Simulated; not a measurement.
# Bands by layer and vacuum level of monolayer Tl2Cl3

Aim: the bands that angle-resolved photoemission would see on monolayer Tl2Cl3, and the vacuum level.

Method: DFT, r2SCAN, plane-wave PAW, default files, scalar-relativistic, in the first sound run; inputs show where later runs differ.

Most raw output is cut from this account.

**1. Set-up**

Symmetry: R-3m, No. 166, trigonal system. The conventional cell has a = 4.584 Å, b = 4.584 Å, c = 27.080 Å, α = 90.00°, β = 90.00°, γ = 120.00°. Tl has 6 Cl at 2.92 to 3.23 Å nearest. Cl has 3 Tl at 2.92 Å nearest. Nearest to Cl lie 6 Tl at 3.23 Å. Farther neighbours and most contacts between anions are not listed.

**2. The crystal that the slab is cut from**

The crystal itself, as given and without relaxation, is the reference for what the surface changes.

input.yaml reads:

```yaml
crystal:
  lattice:
    - [2.2921746912, 1.323387675, 9.0265515341]
    - [-2.2921746912, 1.323387675, 9.0265515341]
    - [0.0, -2.64677535, 9.0265515341]
  atoms:
    - { symbol: Tl, position: [0.401391, 0.401391, 0.401391] }
    - { symbol: Tl, position: [0.598609, 0.598609, 0.598609] }
    - { symbol: Cl, position: [0.780439, 0.780439, 0.780439] }
    - { symbol: Cl, position: [0.219561, 0.219561, 0.219561] }
    - { symbol: Cl, position: [0.0, 0.0, 0.0] }
kpoints:
  mp_grid: { grid: [10, 10, 10] }
scf:
  occupations: { method: fermi_dirac, width: 0.05 }
  n_extra_bands: 12
hamiltonian:
  xc: r2scan
  pseudopotentials: { kind: paw }
output:
  forces: true
  stress: true
  efg: { contact_densities: true }
  dos:
    projected: true
    de: 0.05
    e_range: [-30, 12]
    nscf_kmesh: { grid: [14, 14, 14] }
```

On the command line:

```console
dft run input.yaml --threads 4 --pin off --max-ram 12288MiB --backend cpu --events-out ev --progress --plain --runs-dir out
```

Wall time 44 s (4 threads of Arm Neoverse V2, shared host); peak memory 1.4 GiB; 2.9 min of CPU time.

This run has no spin polarisation although its electron count is odd.

This step gave:

| Property | Result |
| --- | --- |
| free energy | -26172.2921 eV |
| energy at zero smearing | -26172.2780 eV |
| smearing term TS | 0.02825 eV |
| Fermi energy | 2.573 eV |
| symmetry operations | 12 |
| pressure | -1.038 GPa |
| zero of energy | Fermi level |
| share of occupied states in no projected shell | 0.0015 of the occupied states in the window |
| DOS at the Fermi level | 3.139 states/eV/cell |

The spectra weight each projected shell by its atomic cross section (Dirac–Hartree–Slater) and angular factor, for linear light with the analyser at 10° from the polarisation. Broadening, on top of any smearing of the DOS itself: a Gaussian of 0.6 eV and a Lorentzian of 0.2 eV plus 0 times the binding energy (full widths), Fermi edge at 77 K. Curves are cut 10 eV under the photon energy, above any shell that the free atom's threshold puts out of reach, or at the lower edge of the window: 9.1 eV at 21.2 eV, 16.2 eV at 100 eV, 16.2 eV at 900 eV, 16.2 eV at 1486.7 eV and 16.2 eV at 8047.8 eV. Dipole terms alone, which is rough above 3 keV; no background, satellites or final-state effects.

How the area divides among the shells (%):

```tsv
shell	21.2 eV	100 eV	900 eV	1486.7 eV	8047.8 eV
Tl 6s	1.1	0.4	2.1	2.2	7.2
Tl 6p	1.7	0.1	0.4	0.4	1.2
Tl 5d	0.0	64.6	68.7	79.2	79.6
Cl 3s	0.0	9.8	14.2	11.1	10.9
Cl 3p	97.2	25.2	14.6	7.0	1.0
```

At the Fermi level the DOS is 3.14 states/eV a cell, and on the broadened curves Cl 3p holds 62 % of the total there.

**3. Relaxation**

System of this step: Tl2Cl3. The cell holds 5 atoms: 3 Cl and 2 Tl. Cell: a = 4.584 Å, b = 4.584 Å, c = 21.162 Å, α = 90.0°, β = 90.0°, γ = 120.0°. It derives from Tl2Cl3. How the cell was made: sheets cut from a layered crystal; 1 sheet. Regions: L1, 1 atom (1 Cl); L2, 1 atom (1 Tl); L3, 1 atom (1 Cl); rest, 2 atoms (1 Tl and 1 Cl). Vacuum lies along c.

The cut or typed positions aren't at rest, and spectra shift with geometry, so the relaxation comes first. A dispersion term is on.

input.yaml reads:

```yaml
crystal:
  lattice:
    - [4.584349382, 0.0, 0.0]
    - [-2.292174691, 3.970163025, 0.0]
    - [0.0, 0.0, 21.1618309799]
  atoms:
    - { symbol: Cl, position: [0.333333333, 0.666666667, 0.645588323], spin: 0.3 }
    - { symbol: Tl, position: [0.0, 0.0, 0.587089728] }
    - { symbol: Cl, position: [0.666666667, 0.333333333, 0.5], spin: 0.3 }
    - { symbol: Tl, position: [0.333333333, 0.666666667, 0.412910272] }
    - { symbol: Cl, position: [0.0, 0.0, 0.354411677], spin: 0.3 }
magnetization:
  spin_polarized: true
kpoints:
  mp_grid: { grid: [12, 12, 1] }
scf:
  occupations: { method: fermi_dirac, width: 0.05 }
  n_extra_bands: 8
hamiltonian:
  xc: r2scan
  pseudopotentials: { kind: paw }
  dispersion: d3bj
output:
  forces: true
  write_potential: true
  volumetric_format: []
relax:
  f_tol: 0.03
  max_steps: 45
```

The job ended after 98 s (4 threads; peak memory 2 GiB; 6.4 min of CPU time).

Relaxation path:

```tsv
step	energy less that of the first step (eV)	largest force component (eV/Å)
1	0.0000	0.1376
2	-0.0378	0.0541
3	-0.0419	0.0094
```

Forces are held to the 12 operations that the run works with; a distortion that breaks them can't arise in this run.

The atoms that moved most (Å):

```tsv
atom	dx	dy	dz	length
Cl1	0.000	0.000	-0.230	0.230
Cl5	0.000	0.000	0.230	0.230
Tl2	0.000	0.000	-0.154	0.154
Tl4	0.000	0.000	0.154	0.154
```

Final coordinates:

```xyz
5
Lattice="4.5843 0.0000 0.0000 -2.2922 3.9702 0.0000 0.0000 0.0000 21.1618" Properties=species:S:1:pos:R:3
Cl    0.0000    2.6468   13.4317
Tl    0.0000    0.0000   12.2696
Cl    2.2922    1.3234   10.5809
Tl    0.0000    2.6468    8.8922
Cl    0.0000    0.0000    7.7301
```

Numbers from this step:

* free energy: -26172.6148 eV
* energy at zero smearing: -26172.6032 eV
* smearing term TS: 0.02313 eV
* Fermi energy: -2.723 eV
* work function, upper face: 6.782 eV
* work function, lower face: 6.782 eV

The relaxation ends 8.4 meV an atom lower, with a largest force component of 0.0094 eV/Å. No moment survives the cycle: this start ends non-magnetic.

**4. Bands by layer**

The main run: bands along the zone's path, the projected DOS and the planar potential.

input.yaml reads:

```yaml
crystal:
  lattice:
    - [4.5843493822, 0.0, 0.0]
    - [-2.2921746911, 3.9701630248, 0.0]
    - [0.0, 0.0, 21.1618309799]
  atoms:
    - { symbol: Cl, position: [0.3333333333, 0.6666666667, 0.6347144892], spin: 0.3 }
    - { symbol: Tl, position: [0.0, 0.0, 0.5797995629] }
    - { symbol: Cl, position: [0.6666666667, 0.3333333333, 0.5], spin: 0.3 }
    - { symbol: Tl, position: [0.3333333333, 0.6666666667, 0.4202004371] }
    - { symbol: Cl, position: [0.0, 0.0, 0.3652855108], spin: 0.3 }
magnetization:
  spin_polarized: true
kpoints:
  mp_grid: { grid: [12, 12, 1] }
scf:
  occupations: { method: fermi_dirac, width: 0.05 }
  n_extra_bands: 10
hamiltonian:
  xc: r2scan
  pseudopotentials: { kind: paw }
output:
  forces: true
  write_potential: true
  volumetric_format: []
  efg: { contact_densities: true }
  dos:
    projected: true
    de: 0.05
    e_range: [-30, 12]
    method: { smearing: { sigma: 0.15, scheme: gaussian } }
  eigenstates:
    kpoints:
      - [0.33333333, 0.33333333, 0.0]
      - [0.31666667, 0.31666667, 0.0]
      - [0.3, 0.3, 0.0]
      - [0.28333333, 0.28333333, 0.0]
      - [0.26666667, 0.26666667, 0.0]
      - [0.25, 0.25, 0.0]
      # [... 40 more points ...]
      - [0.36666667, 0.26666667, 0.0]
      - [0.35, 0.3, 0.0]
    e_range: [-8.0, 4.0]
    unfold:
      supercell_matrix: [[1, 0, 0], [0, 1, 0], [0, 0, 1]]
      layers:
        axis: 3
        edges: [0.176266, 0.453249, 0.453349, 0.546651, 0.546751, 0.823734]
```

Wall time 59 s (4 threads); peak memory 1.9 GiB; 3.8 min of CPU time.

Numbers from this step:

| Quantity | Value |
| --- | --- |
| free energy | -26172.2599 eV |
| energy at zero smearing | -26172.2483 eV |
| share of occupied states in no projected shell | 0.0017 of the occupied states in the window |
| DOS at the Fermi level | 2.857 states/eV/cell |

A(k,E), total, spin up over k along the path and E. Zero: Fermi level.

Values in eV⁻¹, 12 rows by 16 columns, each cell a mean:
```
0.02 0.02 0.02 0.02 0.33 0.82 0.86 0.85 0.65 0.13 0.02 0.02 0.02 0.02 0.02 0.02
0.04 0.03 0.03 0.03 0.05 0.07 0.10 0.09 0.06 0.04 0.03 0.03 0.03 0.03 0.03 0.04
0.08 0.08 0.07 0.06 0.06 0.07 0.07 0.07 0.07 0.06 0.07 0.08 0.08 0.09 0.09 0.08
1.17 0.98 0.75 0.36 0.22 0.17 0.15 0.16 0.19 0.25 0.56 0.86 0.91 0.92 0.97 1.16
0.89 1.08 1.31 1.70 1.82 1.67 1.42 1.55 1.79 1.80 1.48 1.15 1.08 1.09 1.08 0.90
2.32 2.15 2.05 2.09 2.21 2.59 3.17 2.87 2.35 2.24 2.19 2.11 2.06 2.03 2.17 2.32
2.36 2.74 3.13 3.72 4.26 4.27 4.01 4.16 4.30 3.85 3.26 3.11 3.10 3.06 2.68 2.34
2.15 1.97 1.72 1.14 0.57 0.44 0.49 0.46 0.48 0.91 1.48 1.71 1.76 1.79 1.99 2.17
0.34 0.39 0.55 0.95 1.52 1.64 1.58 1.62 1.61 1.23 0.94 0.86 0.82 0.70 0.44 0.34
1.71 1.66 1.49 1.07 0.48 0.30 0.27 0.28 0.37 0.78 1.08 1.16 1.19 1.33 1.60 1.71
0.13 0.13 0.10 0.08 0.06 0.06 0.05 0.05 0.06 0.07 0.10 0.14 0.16 0.16 0.14 0.13
0.04 0.04 0.04 0.03 0.03 0.03 0.03 0.03 0.03 0.03 0.04 0.04 0.04 0.04 0.04 0.04
```
Columns: k along the path (Å⁻¹) from 0 to 2.16; rows upwards: E (eV) from -7.7 to 3.7.

A(k,E), total, spin dn over k along the path and E. Zero: Fermi level.

Ten even steps from '0' (0.02 eV⁻¹) to '9' (5.69 eV⁻¹), each cell a mean:
```
000000000221112210000000000000
000000000001110000000000000000
000000000000000000000000000000
000000000000000000000000000000
000000000000000000000000000000
000000000000000000000000000000
111110000000000000001122222211
433333321110001112322111111234
000111233433333443222222222100
000111111123332111111111111000
666555555667776666665555555666
233556788999999988777777765432
655445555433333455433322344556
444443210000000001233333334444
000000000001110000000111111100
000000011232223321110000000000
112233443222222233322222222211
433321100000000000122222222334
000000000000000000000000000000
000000000000000000000000000000
000000000000000000000000000000
000000000000000000000000000000
```
Columns: k along the path (Å⁻¹) from 0 to 2.16; rows upwards: E (eV) from -7.7 to 3.7.

A(k,E), top over k along the path and E. Zero: Fermi level.

Ten even steps from '0' (0.01 eV⁻¹) to '9' (4.24 eV⁻¹), each cell a mean:
```
000000000111111110000000000000
000000000000000000000000000000
000000000000000000000000000000
000000000000000000000000000000
000000000000000000000000000000
000000000000000000000000000000
111110000000000000001122222211
433333332110001112332111111234
000111234433333443322222222100
001111111123333211111111111100
766655556678887666666555556667
234567789999899998877788765432
554444443211111233322222234455
333332110000000001122222223333
000000000001110000000001100000
000000011222222221110000000000
112233443221112233322222222211
333221000000000000112222222333
000000000000000000000000000000
000000000000000000000000000000
000000000000000000000000000000
000000000000000000000000000000
```
Columns: k along the path (Å⁻¹) from 0 to 2.16; rows upwards: E (eV) from -7.7 to 3.7.

A(k,E), middle over k along the path and E. Zero: Fermi level.

Ten even steps from '_' (0.01 eV⁻¹) to '@' (3.13 eV⁻¹), each cell a mean:
```
________________..----::::::----::__________________________
______________________..::..________________________________
____________________________________________________________
____________________________________________________________
____________________________________________________________
____________________________________________________________
..........______________________________....::::::::::::....
--------------::......________......::::::....____....::----
________......::::::::::::::::::::::::................______
______________........................____........__________
++====================------====++++++++==================++
::::::--==++++****%%@@@@@@@@@@%%**++++++++++****++====--::::
##********##%%@@@@@@%%@@@@@@@@@@@@@@%%**++========++******##
**######**++--::..................::--++**########**********
........______________......____________....::::::..........
______________..::----::::::----::....______________________
......::::--======--::::::::::::--==--::....................
==------::::..______________________..::----::::::--------==
____________________________________________________________
____________________________________________________________
____________________________________________________________
____________________________________________________________
```
Columns: k along the path (Å⁻¹) from 0 to 2.16; rows upwards: E (eV) from -7.7 to 3.7.

Peaks of A(k,E) at the labelled points: for each region the eleven nearest the zero at most, each over 6 % of that point's highest, and the highest may be left out; weight and spread sum the levels within three half widths or 0.3 eV, so near peaks share levels. Peaks of the spectral function, the first 40 of 63 rows:

```tsv
point	weight on	E (eV)	A (1/eV)	weight near the peak	rms spread of levels (eV)
K	total	-5.26	8.598	4	0
K	total	-3.38	5.744	6	0.184
K	total	-3	10.1	8	0.25
K	total	-2.72	6.571	6	0.147
K	total	-1.84	13.08	6	0.005
K	total	-0.02	8.622	4	0
K	top	-5.26	3.102	1.444	0
K	top	-3.38	1.811	1.609	0.192
K	top	-3	2.709	2.593	0.274
K	top	-2.7	2.717	1.944	0.156
K	top	-1.84	5.181	2.384	0.005
K	top	-0.02	3.163	1.467	0
K	middle	-5.26	2.389	1.109	0
K	middle	-3.36	2.126	2.78	0.17
K	middle	-3	4.675	2.811	0.174
K	middle	-1.84	2.713	1.229	0.005
K	middle	-0.02	2.293	1.065	0
Γ	total	-4.7	4.614	2	0
Γ	total	-4.1	4.692	2	0
Γ	total	-2.52	10.18	4	0
Γ	total	-2.02	18.46	10	0.129
Γ	total	-1.1	5.374	2	0
Γ	total	-0.6	4.937	2	0
Γ	total	3.24	4.281	2	0
Γ	top	-4.7	1.538	0.661	0
Γ	top	-4.1	1.787	0.775	0
Γ	top	-2.02	8.64	4.641	0.117
Γ	top	-1.1	2.448	0.953	0
Γ	top	-0.6	1.762	0.689	0
Γ	top	3.24	1.207	0.562	0
Γ	middle	-4.7	1.533	0.676	0
Γ	middle	-4.1	1.115	0.449	0
Γ	middle	-2.52	7.767	3.618	0
Γ	middle	-1.7	1.575	0.717	0.123
Γ	middle	-1.08	0.479	0.095	0
Γ	middle	-0.6	1.411	0.621	0
Γ	middle	3.24	1.865	0.874	0
M	total	-5.54	4.491	2	0
M	total	-4.8	4.58	2	0
M	total	-3.5	5.082	4	0.209
```

The DOS has structure finer than the step of the table below, so its rows give means over 1 eV, whole bins alone (the curve runs from -17.0 to 8.07 eV). Peaks (eV: height): total -14.5: 13.7, -10.2: 59.8, -2.0: 11.6; Tl 5d -10.2: 59.2; Cl 3p -4.8: 2.05, -3.0: 5.75, -2.0: 10.9, -0.5: 3.22; Tl 6s -4.8: 3.00, -0.5: 2.05, 0.1: 1.31; Tl 6p -3.0: 0.963, 4.2: 1.99, 5.5: 4.42, 6.8: 5.28.

Table of DOS by E, zero at the Fermi level; means over each step; values in states/eV/cell:

```tsv
E (eV)	total	Tl 5d	Cl 3p	Tl 6s	Tl 6p	Cl 3s
-16	2.1e-4	0	0	8.1e-6	1.5e-5	1.9e-4
-15	4.71	0.0657	0.00295	0.0561	0.350	4.23
-14	1.29	0.0244	8.6e-4	0.0121	0.0875	1.16
-13	0	0	0	0	0	0
-12	0	0	0	0	0	0
-11	0.886	0.876	0.00751	1.2e-4	4.1e-4	8.9e-4
-10	19.1	18.9	0.116	0.00344	0.0111	0.0829
-9	0	0	0	0	0	0
-8	0	0	0	0	0	0
-7	0	0	0	0	0	0
-6	0.261	0.00126	0.109	0.145	0.00388	0.00195
-5	3.53	0.0124	1.38	1.98	0.0826	0.0660
-4	0.446	9.2e-4	0.245	0.128	0.0560	0.0144
-3	4.97	0.0245	4.19	0.0533	0.675	0.0169
-2	8.69	0.0775	8.20	0.0374	0.334	0.0191
-1	1.38	0.00433	0.869	0.450	0.0399	0.0100
0	2.71	0.00541	1.59	1.02	0.0548	0.0160
1	0.00345	0	0.00200	0.00138	3.9e-5	0
2	0	0	0	0	0	0
3	0.106	0	0.00417	0.00226	0.0849	0.00744
4	1.35	0.00113	0.0793	0.0223	1.08	0.0997
5	2.85	0.00155	0.212	0.0316	2.33	0.129
6	4.00	0.00153	0.432	0.0266	3.18	0.0898
7	4.72	7.6e-4	0.447	0.00450	2.93	0.0210
```

This run's widths, added to any smearing of the DOS itself: Gaussian 0.35 eV, Lorentzian 0.2 eV plus 0.05 an eV of depth. The intensity by binding energy, zero at the Fermi level; values in % of the maximum within 13 eV:

```tsv
binding energy (eV)	21.2 eV	40.8 eV	1486.7 eV	5950 eV
-1	1.25	0.147	0.240	0.213
0	12.5	0.373	1.45	1.50
1	14.6	0.461	1.47	1.17
2	99.4	2.25	7.30	2.79
3	52.0	1.28	4.09	2.04
4	8.20	0.561	1.26	1.23
5	16.4	0.915	3.16	4.28
6	3.14	0.918	1.32	1.47
7	0.854	1.47	1.58	1.60
8	0.463	3.01	3.09	3.09
9	0.302	9.53	9.60	9.60
10	-	78.0	78.0	78.0
11	-	26.6	26.7	26.7
12	-	5.17	5.44	5.41
13	-	2.19	2.87	2.79
14	-	1.73	4.98	4.59
15	-	1.73	7.71	7.02
16	-	0.674	1.87	1.74
17	-	0.408	0.791	0.746
```

Maxima picked by a test of local sharpness, so broad peaks and shoulders can be missing; peaks within 0.45 eV of a curve's cut are left out. Valence peaks, by row:

```tsv
photon energy (eV)	binding energy (eV)	height (% of the maximum within 13 eV)	main shell	its share (%)
21.2	4.9	16.67	Cl 3p	90.13
21.2	2	100	Cl 3p	99.03
21.2	0.45	28.13	Cl 3p	95.15
40.8	10.25	100	Tl 5d	99.95
1487	14.65	9.301	Cl 3s	86.19
1487	10.25	100	Tl 5d	99.62
1487	2.05	7.343	Cl 3p	85.8
5950	14.65	8.459	Cl 3s	83.08
5950	10.25	100	Tl 5d	99.7
5950	4.95	4.324	Tl 6s	75.12
```

From the Fermi level. The planar mean, electrostatic potential by z:

```tsv
z (Å)	planar mean, electrostatic potential (eV)
0.0	6.78
0.5	6.78
1.0	6.78
1.5	6.78
2.0	6.78
2.5	6.78
3.0	6.78
3.5	6.78
4.0	6.78
4.5	6.78
5.0	6.78
5.5	6.77
6.0	6.70
6.5	6.32
7.0	4.27
7.5	-0.442
8.0	-2.64
8.5	-3.58
9.0	-3.42
9.5	-0.692
10.0	0.804
10.5	-1.32
11.0	-0.0499
11.5	0.613
12.0	-2.90
12.5	-3.63
13.0	-3.15
13.5	-1.47
14.0	2.71
14.5	5.99
15.0	6.63
15.5	6.75
16.0	6.78
16.5	6.78
17.0	6.78
17.5	6.78
18.0	6.78
18.5	6.78
19.0	6.78
19.5	6.78
20.0	6.78
20.5	6.78
21.0	6.78
```

The intensity has structure finer than the step of the table below, so its rows give means over 1 eV, whole bins alone (the curve runs from -17.0 to 1.38 eV). Peaks (eV: height): Cl K-beta -2.0: 99.7; Cl K-beta, E along x -2.2: 93.3; Cl K-beta, E along y -2.2: 93.3; Cl K-beta, E along z -1.8: 132; Cl L2,3 -14.6: 99.7.

Shapes are the site's partial DOS without matrix elements, which overweights lines from ligand s bands. The intensity by emission energy less the core level's binding energy, zero at the Fermi level; means over each step; values in % of the unpolarised maximum:

```tsv
emission energy less the core level's binding energy (eV)	Cl K-beta	Cl K-beta, E along x	Cl K-beta, E along y	Cl K-beta, E along z	Cl L2,3
-16	0.202	0.202	0.202	0.201	15.9
-15	0.253	0.249	0.249	0.260	74.9
-14	0.299	0.298	0.298	0.298	46.1
-13	0.364	0.375	0.375	0.341	8.33
-12	0.511	0.540	0.540	0.451	3.19
-11	1.00	1.11	1.11	0.784	2.13
-10	1.46	1.61	1.61	1.15	2.56
-9	1.10	1.17	1.17	0.962	0.906
-8	1.40	1.50	1.50	1.22	0.561
-7	2.42	2.66	2.66	1.94	0.431
-6	6.92	8.17	8.17	4.41	0.523
-5	16.6	18.5	18.5	12.7	1.78
-4	20.7	21.8	21.8	18.6	0.859
-3	60.3	67.2	67.2	46.4	0.701
-2	88.7	77.3	77.3	111	0.685
-1	35.3	27.7	27.7	50.3	0.459
0	18.3	17.9	17.9	17.9	0.474
```

Window up to 8.1 eV. Shell moments, by row:

```tsv
element	shell	occupied states an atom	centre of occupied part (eV)	rms width of occupied part (eV)	centre up to the window's top (eV)	rms width up to the window's top (eV)
Cl	3s	1.874	-14.36	1.852	-13.22	4.902
Cl	3p	5.379	-2.451	1.35	-1.807	2.504
Tl	6s	1.756	-3.704	2.634	-3.141	2.996
Tl	6p	0.841	-5.951	5.305	4.057	4.737
Tl	5d	9.995	-10.24	0.7002	-10.23	0.7478
```

Shapes are the site's partial DOS without matrix elements, which overweights lines from ligand s bands. Emission peaks, by row:

```tsv
line	energy (eV)	height (%)
Cl K-beta	-4.85	18.11
Cl K-beta	-2.05	100
Cl K-beta	-0.55	30.06
Cl K-beta, E along x	-5	20.06
Cl K-beta, E along x	-2.25	93.41
Cl K-beta, E along x	-0.5	28.34
Cl K-beta, E along y	-5	20.06
Cl K-beta, E along y	-2.25	93.41
Cl K-beta, E along y	-0.5	28.34
Cl K-beta, E along z	-4.65	15.68
Cl K-beta, E along z	-1.85	132.5
Cl L2,3	-14.65	100
```

The spectra weight each projected shell by its atomic cross section (Dirac–Hartree–Slater) and angular factor, for unpolarised light with the analyser at 60° from the beam. Broadening, on top of any smearing of the DOS itself: a Gaussian of 0.35 eV and a Lorentzian of 0.2 eV plus 0.05 times the binding energy (full widths), Fermi edge at 300 K. Each atom is damped by exp[−depth/(λ cos θ)], θ = 0° from the normal, λ from the universal curve. Curves are cut 10 eV under the photon energy, above any shell that the free atom's threshold puts out of reach, or at the lower edge of the window: 9.2 eV at 21.2 eV, 17.1 eV at 40.8 eV, 17.1 eV at 1486.7 eV and 17.1 eV at 5950 eV. Dipole terms alone, which is rough above 3 keV; no background, satellites or final-state effects.

How the area divides among the shells (%):

```tsv
shell	21.2 eV	40.8 eV	1486.7 eV	5950 eV
Cl 3s	0.0	1.2	9.1	8.3
Cl 3p	96.9	2.0	7.7	2.0
Tl 6s	1.5	0.1	1.9	4.5
Tl 6p	1.6	0.2	0.4	0.9
Tl 5d	0.0	96.4	81.0	84.4
```

[end of part 1 of 2]

[Logs are printed without paths, hosts, clocks, repeated set-up lines and the standing remarks that a program may print on its own settings, such as how far it seeks lower states.]

[Hosts, paths, dates, database ids (printed as entryN), source tags and the programs' standing remarks are cut or masked in the printed files.]

[Maps of the electrostatic potential energy from the program leave out the sawtooth potential of an applied field or a dipole correction, so their vacuum need not be flat; work functions include it.]
